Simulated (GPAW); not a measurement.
Planning a run of GPAW 26.7.0 on SiC (Moissanite). The input:

```python
import json
import numpy as np
from gpaw.mpi import world
from gpaw.response.g0w0 import G0W0

gw = G0W0('full.gpw',
    filename='gw',
    kpts=[0, 14, 21],
    bands=(6, 10),
    ecut=90,
    nbands=80,
    integrate_gamma='WS',
    ppa=True)
gw.calculate()
res = {mode: {k: v for k, v in r.items() if k != 'sigma_eskwn'}
       for mode, r in gw.all_results.items()}

if world.rank == 0:
    with open('result.json', 'w') as f:
        json.dump(res, f, default=lambda x: x.tolist())
```

```sh
mpirun -n 8 gpaw python run.py
```

The stored states that it reads are on a 6×6×4 mesh. Symmetry: P6_3mc, No. 186, hexagonal system. The conventional cell has a = 3.076 Å, b = 3.076 Å, c = 5.048 Å, α = 90.00°, β = 90.00°, γ = 120.00°. Nearest to Si lie 4 C at 1.87 to 1.94 Å. C has 4 Si at 1.87 to 1.94 Å nearest. Farther neighbours are not listed.

Estimate wall time and host memory on 8 MPI ranks of AMD EPYC 7R43, shared host.

It took 61 s; on shared hardware allow 31 s to 2 min. Peak host memory was 2.5 GiB.

The screening grows as filled bands × empty bands × pairs of k points, times the square of the screening basis for the matrix.

[Paths, hosts, dates, memory and timing lines, banners, echoed tables and standing remarks are left out of the program output.]

[Logs are printed without paths, hosts, clocks, repeated set-up lines and the standing remarks that a program may print on its own settings, such as how far it seeks lower states.]

[Runs of the session that timed out or met a known fault of the program may be left out.]

[Hosts, paths, dates, database ids (printed as entryN), source tags and the programs' standing remarks are cut or masked in the printed files.]
